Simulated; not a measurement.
## From PBEsol to G0W0: HfIN (layers cut from the bulk crystal)

Aim: the quasiparticle gap of HfIN (layers cut from the bulk crystal), starting from PBEsol.

Method: PBEsol, then G0W0 on it, plane waves, PAW.

## 1. The structure

The cell holds 6 atoms: 2 I, 2 Hf and 2 N. Cell: a = 3.693 Å, b = 3.693 Å, c = 41.000 Å, α = 90.0°, β = 90.0°, γ = 120.0°. It derives from HfIN. Vacuum lies along c.

The start is a generated structure, not a measured one. At the settings of the band run the largest force is still 0.11 eV/Å. Spin-orbit coupling is left out unless a step names it. The Coulomb interaction is cut off across the vacuum.

## 2. Relaxation

A relaxation at this level of theory: leftover forces would pass straight into the levels.

This step: DFT, PBEsol-D3(BJ), plane waves, PAW; PAW set soft_1.

input.yaml

```yaml
crystal:
  lattice:
    - [3.6927611012, 0.0, 0.0]
    - [-1.8463805506, 3.1980249237, 0.0]
    - [0.0, 0.0, 41.0]
  atoms:
    - { symbol: I, position: [0.60695307, 0.39304693, 0.4156483435] }
    - { symbol: Hf, position: [0.27361974, 0.72638026, 0.4692955743] }
    - { symbol: "N", position: [0.94028641, 0.05971359, 0.4789245926] }
    - { symbol: "N", position: [0.27361974, 0.72638026, 0.5210754074] }
    - { symbol: Hf, position: [0.94028641, 0.05971359, 0.5307044257] }
    - { symbol: I, position: [0.60695307, 0.39304693, 0.5843516565] }
  periodic: [true, true, false]
kpoints:
  mp_grid: { grid: [6, 6, 1] }
hamiltonian:
  xc: pbesol
  dispersion: d3bj
  pseudopotentials: { kind: paw, paw: { folder: soft_1 }, xc_functional: pbe }
scf:
  occupations: { method: fermi_dirac, width: 0.02 }
relax:
  f_tol: 0.01
  max_steps: 100
  cell: {}
```

The run is started by

```console
> dft run input.yaml --threads 2 --pin off --max-ram 92160MiB --backend cuda --events-out ev --progress --plain --runs-dir out --devices 1 --max-vram 13GiB
```

Numbers of over 12 decimals in the logs are rounded to 6 here.

Log:

```text
GPUs: using 1 of 1 available (devices: 1).
Engine: dft, x86_64-unknown-linux-gnu
Pseudopotentials: kind: paw
Pseudopotential: I, paw, valence charge 17, recommended cutoff 420 eV (normal), soft_1/I.paw
Pseudopotential: Hf, paw, valence charge 26, recommended cutoff 420 eV (normal), soft_1/Hf.paw
Pseudopotential: N, paw, valence charge 5, recommended cutoff 420 eV (normal), soft_1/N.paw
Functional definition: PBEsol
  exchange = pbesol_x
  correlation = pbesol_c
device memory: the entry about to start is reckoned to put 3.4 GiB on a device that reports 54.3 GiB free (of which the cap on the GPU budget leaves the run 13.0 GiB)
GPU FFT provider: cuFFT
GPU libraries: cuBLAS 13.8.2, cuFFT 12.4.0, cuSOLVER 12.3.4
Crystal: 6 atoms, lattice volume = 484.191 Å³
Basis set: ecut = 420 eV, 9497 PW (Γ), exchange–correlation on 50×50×576 points (8 copies of the dense FFT grid, shifted against one another)
Bands: 58, of which v1, the nominal top of the filled ones, is band 48 counted from 1 (47 counted from 0)
Symmetry: 12 space group operations
Space group: P-3m1 (ITA 164), of the structure as read, at distance tolerance 7.9e-5 Å
k-points: 7 of 36
Non-local potential: I, projectors of the file, l = 0: 2, l = 1: 2, l = 2: 2, l = 3: 1
Non-local potential: Hf, projectors of the file, l = 0: 3, l = 1: 2, l = 2: 2, l = 3: 3
Non-local potential: N, projectors of the file, l = 0: 2, l = 1: 2, l = 2: 1
PAW form: soft (Blöchl's): semilocal exchange-correlation on the pseudo side does not see the compensation charge
PAW frozen core: I, regenerated for the run's functional, and the local potential with it (the file was generated under x = pbe(κ = 0.804, μ = 0.219515), c = pbe(β = 0.066725))
PAW frozen core: Hf, regenerated for the run's functional, and the local potential with it (the file was generated under x = pbe(κ = 0.804, μ = 0.219515), c = pbe(β = 0.066725))
PAW frozen core: N, regenerated for the run's functional, and the local potential with it (the file was generated under x = pbe(κ = 0.804, μ = 0.219515), c = pbe(β = 0.066725))
PAW one-centre angular grid: I, 590 points (default); XC on 64 Gauss nodes
PAW one-centre angular grid: Hf, 590 points (default); XC on 64 Gauss nodes
PAW one-centre angular grid: N, 110 points (default); XC on 64 Gauss nodes
Initial density: superposition of atomic densities (neutral atoms: chi_scale 0, normalization atom)
Initial wavefunctions: pseudopotential atomic-orbital guess
GPU buffer pool allocated for 180000 grid points (all kernels)
GPU transforms: local potential and band sums: pruned to the plane-wave sphere, on 25×25×288
Functional: x = pbesol(κ = 0.804, μ = 0.123457), c = pbesol(β = 0.046)
SCF iter   1: F=—  HF=-46836.254382 eV  |F-HF|=—  |Δ(HF+E_count)|=         —  Δρ=5.92e-2  dr2=2.78e1  ethr=3.10e-3  ⟨swp⟩=11.4  Hψ=2183  notcnv=0  defer=1
preconditioner: auto → LDOS  [insulator: Δε(μ)=0.114 eV  Ē_g=12.746 eV  σ=0.020 eV  W_gap=0.89  n_scr=80 (ndim 8)  ℏωp=13.1 eV  f_vac=0.739  D(μ)=0.58/eV (n_scr^D=6)  ε∞_Penn≈2.1  β→1.0]
SCF iter   2: F=—  HF=-46849.836153 eV  |F-HF|=—  |Δ(HF+E_count)|=    1.36e1  Δρ=1.21e-1  dr2=1.06e2  ethr=3.10e-3  ⟨swp⟩=6.9  Hψ=1218  notcnv=0  defer=18  recentre
SCF iter   3: F=—  HF=-46829.962306 eV  |F-HF|=—  |Δ(HF+E_count)|=    1.99e1  Δρ=1.16e-2  dr2=1.12e0  ethr=3.10e-3  ⟨swp⟩=5.6  Hψ=1305  notcnv=0  defer=21
SCF iter   4: F=—  HF=-46829.742675 eV  |F-HF|=—  |Δ(HF+E_count)|=   2.20e-1  Δρ=3.83e-3  dr2=3.62e-1  ethr=1.17e-3  ⟨swp⟩=4.6  Hψ=928  notcnv=0  defer=22
SCF iter   5: F=—  HF=-46829.814992 eV  |F-HF|=—  |Δ(HF+E_count)|=   7.23e-2  Δρ=4.01e-3  dr2=8.85e-1  ethr=3.77e-4  ⟨swp⟩=6.6  Hψ=1213  notcnv=0  defer=25  recentre
SCF iter   6: F=—  HF=-46829.684669 eV  |F-HF|=—  |Δ(HF+E_count)|=   1.30e-1  Δρ=1.37e-3  dr2=4.33e-2  ethr=3.77e-4  ⟨swp⟩=5.6  Hψ=919  notcnv=0  defer=29
SCF iter   7: F=—  HF=-46829.678331 eV  |F-HF|=—  |Δ(HF+E_count)|=   6.34e-3  Δρ=7.38e-4  dr2=4.47e-3  ethr=4.51e-5  ⟨swp⟩=4.7  Hψ=782  notcnv=0  defer=26
SCF iter   8: F=—  HF=-46829.677631 eV  |F-HF|=—  |Δ(HF+E_count)|=   7.00e-4  Δρ=1.73e-4  dr2=9.25e-5  ethr=4.66e-6  ⟨swp⟩=3.4  Hψ=899  notcnv=0  defer=26
SCF iter   9: F=—  HF=-46829.677934 eV  |F-HF|=—  |Δ(HF+E_count)|=   3.03e-4  Δρ=1.01e-4  dr2=4.97e-5  ethr=9.64e-8  ⟨swp⟩=3.3  Hψ=878  notcnv=0  defer=26
SCF iter  10: F=—  HF=-46829.677955 eV  |F-HF|=—  |Δ(HF+E_count)|=   2.11e-5  Δρ=4.00e-5  dr2=6.10e-6  ethr=5.18e-8  ⟨swp⟩=3.7  Hψ=868  notcnv=0  defer=26
SCF iter  11: F=—  HF=-46829.677955 eV  |F-HF|=—  |Δ(HF+E_count)|=   3.92e-7  Δρ=9.09e-6  dr2=4.13e-7  ethr=6.36e-9  ⟨swp⟩=3.0  Hψ=830  notcnv=0  defer=26
SCF iter  12: F=-46829.677955 eV  HF=-46829.677955 eV  |F-HF|=1.51e-8  |Δ(HF+E_count)|=   2.10e-7  Δρ=2.64e-6  dr2=3.29e-8  ethr=1.04e-10  ⟨swp⟩=7.9  Hψ=2130  notcnv=0
SCF 1 converged in 12 iterations: F = -46829.677955 eV  dr2 = 3.29e-8
  greatest PAW one-centre occupation: 0.999 electrons in one spin orbital (limit 2), on the I atom at site 5 (counted from 0), in its partial waves of l = 2
relax step   1: F+E_penalty+E_count = -46829.67795527 eV  Δ(F+E_penalty+E_count) = +0.000e0 eV  max|allowed force component| = 3.018e-1 eV/Å  Δτ_max = 0.0000 Å  P = -4.304 N/m  Ω = 484.191 Å³  fix = [c, alpha, beta]  reactions: c +0.000 N/m  (12 SCF iters, dr2 threshold 1.00e-7 eV, accepted)
[...]
relax step   2: F+E_penalty+E_count = -46829.69657724 eV  Δ(F+E_penalty+E_count) = -1.862e-2 eV  max|allowed force component| = 5.145e-1 eV/Å  Δτ_max = 0.1010 Å  P = +0.893 N/m  Ω = 472.002 Å³  energy of the carried Pulay correction = +2.851e-3 eV  fix = [c, alpha, beta]  reactions: c +0.000 N/m  (8 SCF iters, dr2 threshold 6.00e-7 eV, accepted)
[...]
relax step   3: F+E_penalty+E_count = -46829.73240612 eV  Δ(F+E_penalty+E_count) = -3.583e-2 eV  max|allowed force component| = 1.180e-1 eV/Å  Δτ_max = 0.0784 Å  P = -0.020 N/m  Ω = 471.209 Å³  energy of the carried Pulay correction = +3.039e-3 eV  fix = [c, alpha, beta]  reactions: c -0.000 N/m  (7 SCF iters, dr2 threshold 6.00e-7 eV, accepted)
[...]
relax step   4: F+E_penalty+E_count = -46829.73354748 eV  Δ(F+E_penalty+E_count) = -1.141e-3 eV  max|allowed force component| = 3.291e-2 eV/Å  Δτ_max = 0.0058 Å  P = -0.131 N/m  Ω = 471.404 Å³  energy of the carried Pulay correction = +2.993e-3 eV  fix = [c, alpha, beta]  reactions: c -0.000 N/m  (5 SCF iters, dr2 threshold 6.00e-7 eV, accepted)
[...]
relax step   5: F+E_penalty+E_count = -46829.73383004 eV  Δ(F+E_penalty+E_count) = -2.826e-4 eV  max|allowed force component| = 1.014e-2 eV/Å  Δτ_max = 0.0026 Å  P = -0.013 N/m  Ω = 470.789 Å³  energy of the carried Pulay correction = +3.139e-3 eV  fix = [c, alpha, beta]  reactions: c -0.000 N/m  (6 SCF iters, dr2 threshold 6.77e-8 eV, accepted)
[...]
relax step   6: F+E_penalty+E_count = -46829.73384555 eV  Δ(F+E_penalty+E_count) = -1.550e-5 eV  max|allowed force component| = 2.511e-3 eV/Å  Δτ_max = 0.0005 Å  P = +0.012 N/m  Ω = 470.747 Å³  energy of the carried Pulay correction = +3.149e-3 eV  fix = [c, alpha, beta]  reactions: c +0.000 N/m  (5 SCF iters, dr2 threshold 6.43e-9 eV, accepted)
[...]
relax step   7: F+E_penalty+E_count = -46829.73118158 eV  Δ(F+E_penalty+E_count) = +2.664e-3 eV  max|allowed force component| = 2.563e-3 eV/Å  Δτ_max = 0.0000 Å  P = -0.030 N/m  Ω = 470.747 Å³  fix = [c, alpha, beta]  reactions: c -0.000 N/m  stress off target by 3.00e-2 N/m on what of the cell is left free  SCF on the basis re-selected at this cell (its energy is not comparable with the rows above)  (8 SCF iters)
basis re-selected at this cell: Δ(F+E_penalty+E_count) = +2.664e-3 eV, ΔP = -0.042 N/m vs the last step (what re-selecting the basis moved, of the pressure what is left beyond the Pulay correction that the steps carried, after the strain that the cell walked since its last selection, with what the two solves' SCF thresholds leave and, on support functions, any second-order correction that the steps lacked; it is no m [...]
SCF converged after 8 iterations
Free energy (F): -46829.731182 eV
Harris-Foulkes:  -46829.731182 eV  (|F-HF|=5.24e-10)
Internal energy: -46829.731182 eV  (E = F + TS)
E sigma→0 (E₀):  -46829.731182 eV
Fermi energy:    -4.469885 eV
--- Per-component energies (eV) ---
  E_band       = -2502.365029
  E_kinetic    = 1393.744208
  E_local      = -569250.336105  (includes V_loc(G=0)·N_el)
  E_nonlocal   = 443.394958
  E_hartree    = 283310.476090
  E_xc         = -862.969164
  E_vxc        = -883.240556  (∫ρ·V_xc dr)
  E_paw        = -24809.380189  (= ΣΔE_a)
  E_vpaw       = -826.876474  (= ΣTr[D̂ρ^β])
  E_aug_tail   = -0.003148  (compensation charges beyond the density's cutoff)
  E_ewald      = 262943.558134
  E_disp       = -1.598547  (pairwise vdW)
  E_core_change = 3.382582  (= ΣΔE_core)
  E_smearing   = -0.000000  (= −TS)
  E_closure    = 0.000000  (closes the sum)
  Σ components = -46829.731182   (vs F -46829.731182, Δ=0.00e0)
--- Forces (eV/Å), atoms counted from 1 ---
  atom   1  I      0.00000000    -0.00000000    -0.00036408
  atom   2  Hf     0.00000000    -0.00000000    -0.00256322
  atom   3  N      0.00000000     0.00000000     0.00213041
  atom   4  N      0.00000000    -0.00000000    -0.00213041
  atom   5  Hf    -0.00000000     0.00000000     0.00256322
  atom   6  I      0.00000000     0.00000000     0.00036408
  max |Σ_I F_I| component: 4.16e-17 eV/Å
--- 2D stress c σ (N/m, compression-positive) ---
       -0.030013       0.000000       0.000000
       -0.000000      -0.030013       0.000000
        0.000000       0.000000      -0.000000
  P = ½ c Tr σ = -0.0300 N/m
--- Band table (eV; the first three rows and the last of 7) ---
  k-point 0: bands = [... 44 lower, -5.0645, -5.0645, -4.9121, -4.9121, -2.8013, -2.7281, -2.7281, -1.5990 (-1.5990°), ... 6 higher]
  k-point 1: bands = [... 44 lower, -6.5985, -5.6847, -5.6311, -5.3574, -2.5663, -2.4348, -1.9230, -1.2077 (-1.2076°), ... 6 higher]
  k-point 2: bands = [... 44 lower, -7.3323, -6.3527, -6.3359, -6.0690, -2.2285, -2.1818, -1.7970, -1.1926, ... 6 higher]
  k-point 6: bands = [... 44 lower, -8.0793, -7.2516, -7.2516, -6.2043, -4.0277, -2.7021, -1.4469, -1.4469, ... 6 higher]
  ° read free of the cell's end (the report's vacuum.weakly_bound_levels)
--- Relaxed structure (6 steps of the walk, 6 accepted, 1 SCFs on fresh bases) ---
  F+E_penalty+E_count = -46829.73118158 eV   max|allowed force component| = 2.563e-3 eV/Å   (the final SCF, on the basis selected at the relaxed cell)
  cell:  # Å, volume = 470.7470 Å³
    - [3.641133, 0.0, 0]
    - [-1.820566, 3.153314, 0]
    - [0, 0, 41.0]
  atoms:
    - { symbol: I, position: [0.606953, 0.393047, 0.416195] }
    - { symbol: Hf, position: [0.27361974, 0.72638026, 0.469157] }
    - { symbol: N, position: [0.940286, 0.059714, 0.478810] }
    - { symbol: N, position: [0.27361974, 0.72638026, 0.521190] }
    - { symbol: Hf, position: [0.940286, 0.059714, 0.530843] }
    - { symbol: I, position: [0.606953, 0.393047, 0.583805] }
```

Wall time 24 s (1 × NVIDIA H100 80GB HBM3 (shared by 6 runs) with 2 threads of AMD EPYC 7R13 (Zen 3), shared host); peak memory 1.1 GiB; 24 s of CPU time.

Step by step:

```tsv
step	energy less that of the first step (eV)	largest force component (eV/Å)	volume (Å³)
1	0.0000	0.3018	484.19
2	-0.0186	0.5145	472.00
3	-0.0545	0.1180	471.21
4	-0.0556	0.0329	471.40
5	-0.0559	0.0101	470.79
6	-0.0559	0.0025	470.75
7*	-0.0532	0.0026	470.75
```

Relaxation steps marked * repeat the geometry before them on a plane-wave basis chosen anew for their cell, so energy and pressure can jump there.

Forces are held to the 12 operations that the run works with; a distortion that breaks them can't arise in this run.

```tsv
cell as run	before	after	change
a (Å)	3.693	3.641	-1.4 %
b (Å)	3.693	3.641	-1.4 %
```

The atoms that moved most (Å, along periodic axes as changes of fractional coordinates times the final cell, across vacuum about the mean position):

```tsv
atom	dx	dy	dz	length
I1	0.000	0.000	0.022	0.022
I6	0.000	0.000	-0.022	0.022
Hf5	0.000	0.000	0.006	0.006
Hf2	0.000	0.000	-0.006	0.006
```

The relaxed structure:

```xyz
6
Lattice="3.6411 0.0000 0.0000 -1.8206 3.1533 0.0000 0.0000 0.0000 41.0000" Properties=species:S:1:pos:R:3
I     1.4944    1.2394   17.0640
Hf   -0.3261    2.2905   19.2354
N     3.3150    0.1883   19.6312
N    -0.3261    2.2905   21.3688
Hf    3.3150    0.1883   21.7646
I     1.4944    1.2394   23.9360
```

## 3. Bands along the symmetry lines

The cheap functional maps the bands first; the places of the edges decide which points the dearer methods must see.

This step: DFT, PBEsol, plane waves, PAW; PAW set soft_1.

The cell differs from the one that the last finished run ended in (c 41.000 → 36.900 Å).

input.yaml

```yaml
crystal:
  lattice:
    - [3.6411327964, 0.0, 0.0]
    - [-1.8205663982, 3.1533135003, 0.0]
    - [0.0, 0.0, 36.9]
  atoms:
    - { symbol: I, position: [0.6069530733, 0.3930469267, 0.406882821] }
    - { symbol: Hf, position: [0.27361974, 0.72638026, 0.4657295367] }
    - { symbol: "N", position: [0.9402864067, 0.0597135933, 0.4764556396] }
    - { symbol: "N", position: [0.27361974, 0.72638026, 0.5235443604] }
    - { symbol: Hf, position: [0.9402864067, 0.0597135933, 0.5342704633] }
    - { symbol: I, position: [0.6069530733, 0.3930469267, 0.593117179] }
  periodic: [true, true, false]
kpoints:
  mp_grid: { grid: [6, 6, 1] }
  band_path:
    path:
      - [0, 0, 0]
      - [0.5, 0, 0]
      - [0.3333333333333, 0.3333333333333, 0]
      - [0, 0, 0]
    npoints: 10
hamiltonian:
  xc: pbesol
  pseudopotentials: { kind: paw, paw: { folder: soft_1 }, xc_functional: pbe }
scf:
  occupations: { method: fermi_dirac, width: 0.02 }
  n_extra_bands: 6
output:
  eigenvalues: true
  forces: true
  stress: true
  write_density: true
  write_potential: true
  elf: true
  volumetric_format: npy
```

Log:

```text
[...]
GPUs: using 1 of 1 available (devices: 1).
[...]
GPU FFT provider: cuFFT
GPU libraries: cuBLAS 13.8.2, cuFFT 12.4.0, cuSOLVER 12.3.4
Crystal: 6 atoms, lattice volume = 423.672 Å³
Basis set: ecut = 420 eV, 8163 PW (Γ), exchange–correlation on 50×50×500 points (8 copies of the dense FFT grid, shifted against one another)
Bands: 54, of which v1, the nominal top of the filled ones, is band 48 counted from 1 (47 counted from 0)
Symmetry: 12 space group operations
[...]
k-points: 7 of 36
[...]
GPU buffer pool allocated for 156250 grid points (all kernels)
[...]
SCF iter   1: F=—  HF=-46834.827197 eV  |F-HF|=—  |Δ(HF+E_count)|=         —  Δρ=6.36e-2  dr2=2.88e1  ethr=3.10e-3  ⟨swp⟩=11.6  Hψ=2025  notcnv=0
[...]
SCF iter  13: F=-46828.132770 eV  HF=-46828.132770 eV  |F-HF|=1.24e-8  |Δ(HF+E_count)|=   7.89e-9  Δρ=2.47e-6  dr2=1.99e-8  ethr=1.04e-10  ⟨swp⟩=29.3  Hψ=4872  notcnv=0
SCF 1 converged in 13 iterations: F = -46828.132770 eV  dr2 = 1.99e-8
[...]
NSCF: frozen V_eff on 31 k-points
SCF converged after 13 iterations
Free energy (F): -46828.132770 eV
[...]
Internal energy: -46828.132770 eV  (E = F + TS)
E sigma→0 (E₀):  -46828.132770 eV
Fermi energy:    -4.469896 eV
[...]
--- Forces (eV/Å), atoms counted from 1 ---
  atom   1  I      0.00000000     0.00000000    -0.11063323
  atom   2  Hf    -0.00000000     0.00000000    -0.05135812
  atom   3  N      0.00000000    -0.00000000    -0.00959430
  atom   4  N      0.00000000     0.00000000     0.00959430
  atom   5  Hf    -0.00000000    -0.00000000     0.05135812
  atom   6  I      0.00000000    -0.00000000     0.11063323
  max |Σ_I F_I| component: 6.48e-17 eV/Å
--- 2D stress c σ (N/m, compression-positive) ---
        2.251721       0.000000       0.000000
        0.000000       2.251721       0.000000
        0.000000       0.000000       0.000000
  P = ½ c Tr σ = 2.2517 N/m
--- Band table (eV; the first three rows and the last of 7) ---
  k-point 0: bands = [... 44 lower, -5.0645, -5.0645, -4.9121, -4.9121, -2.8013, -2.7281, -2.7281, -1.5991, ... 2 higher]
  k-point 1: bands = [... 44 lower, -6.5986, -5.6847, -5.6311, -5.3575, -2.5663, -2.4348, -1.9230, -1.2076, ... 2 higher]
  k-point 2: bands = [... 44 lower, -7.3323, -6.3528, -6.3359, -6.0691, -2.2285, -2.1818, -1.7971, -1.1927, ... 2 higher]
  k-point 6: bands = [... 44 lower, -8.0793, -7.2516, -7.2516, -6.2044, -4.0277, -2.7021, -1.4469, -1.4469, ... 2 higher]
```

Wall time 14 s (1 × NVIDIA H100 80GB HBM3 (shared by 6 runs) with 2 threads); peak memory 1.1 GiB.

Numbers from this step:

```yaml
filled_bands: 48
gap: 0.8845 eV
valence_top_at: Γ
conduction_bottom_at: K
least_direct_gap: 2.111 eV
cell_height: 36.9 Å
thickness_between_outer_atoms: 6.872 Å
ionisation_potential_top_face: 4.912 eV
electron_affinity_top_face: 4.028 eV
```

The gap is indirect, with the least direct gap 1.23 eV higher.

The electronic bands at the labelled points (eV, zero at the top of the highest nominally filled band):

```tsv
point	band 45	band 46	band 47	band 48	band 49	band 50	band 51	band 52
Γ	-0.15	-0.15	0.00	0.00	2.11	2.18	2.18	3.31
halfway	-2.47	-1.16	-1.12	-0.82	2.50	2.62	3.41	3.88
M	-2.01	-1.72	-1.62	-1.52	1.97	2.89	3.20	3.41
halfway	-2.69	-1.98	-1.83	-1.50	1.29	2.64	3.31	3.42
K	-3.17	-2.34	-2.34	-1.29	0.88	2.21	3.47	3.47
halfway	-2.43	-1.93	-1.30	-1.06	2.31	2.89	3.36	3.54
Γ	-0.15	-0.15	0.00	0.00	2.11	2.18	2.18	3.31
```

Electrostatic potential energy in the ca plane at fractional y = 0.060, with atoms of N and Hf within 0.2 Å of it. With pseudopotentials it is smooth inside the atoms' cores, unlike the true potential.

Values in eV, 6 rows by 16 columns, each cell a mean:
```
  0   0   0   0   0  -1  -1 -12 -34 -22 -32 -20  -2  -1   0   0
  0   0   0   0  -1  -3  -3  -6 -12 -12 -28 -11  -4  -2   0   0
  0   0   0   0  -2 -10  -7 -10  -9  -4  -7  -5 -10  -4   0   0
  0   0   0   0  -2 -12  -8 -12 -11  -4  -4  -4 -13  -5   0   0
  0   0   0   0  -1  -5  -4  -7  -7  -8 -18  -7  -6  -2   0   0
  0   0   0   0   0  -1  -1  -9 -28 -19 -35 -17  -2  -1   0   0
```
Columns run along c (16.0 Å, from fractional 0.25 to 0.69 of the cell; values clipped at the 3rd and 97th percentile), rows up along a (3.6 Å). Atoms in or near the plane, at fractional coordinates: N at (0.48, 0.94), Hf at (0.53, 0.94).

ELF in the ca plane at fractional y = 0.060, with atoms of N and Hf within 0.2 Å of it. It is the smooth field of the valence electrons, not physical close to the nuclei.

Ten even steps from '0' (0.00) to '9' (0.85), each cell a mean:
```
00000000015961693799982010000000000000000000
00001111013897882599851122110000000000000000
00124554312578851246421455542100000000000000
01357787631123321222113788775310000000000000
13578888851111013554215788887521000000000000
13688888851121014675225778888631000000000000
12578888841111113443114788887420000000000000
01256777521245531122213677764210000000000000
00012333212699862368631344321000000000000000
00000000014985783699961111100000000000000000
```
Columns run along c (16.0 Å, from fractional 0.35 to 0.78 of the cell), rows up along a (3.6 Å). Atoms in or near the plane, at fractional coordinates: N at (0.48, 0.94), Hf at (0.53, 0.94).

(Part 1 of 2 ends here.)

[Paths, hosts, dates, memory and timing lines, banners, echoed tables and standing remarks are left out of the program output.]

[Logs are printed without paths, hosts, clocks, repeated set-up lines and the standing remarks that a program may print on its own settings, such as how far it seeks lower states.]

[Runs of the session that timed out or met a known fault of the program may be left out.]

[Cells called generated may have been cut or substituted from an entry of the Crystallography Open Database or the Materials Project.]

[Hosts, paths, dates, database ids (printed as entryN), source tags and the programs' standing remarks are cut or masked in the printed files.]
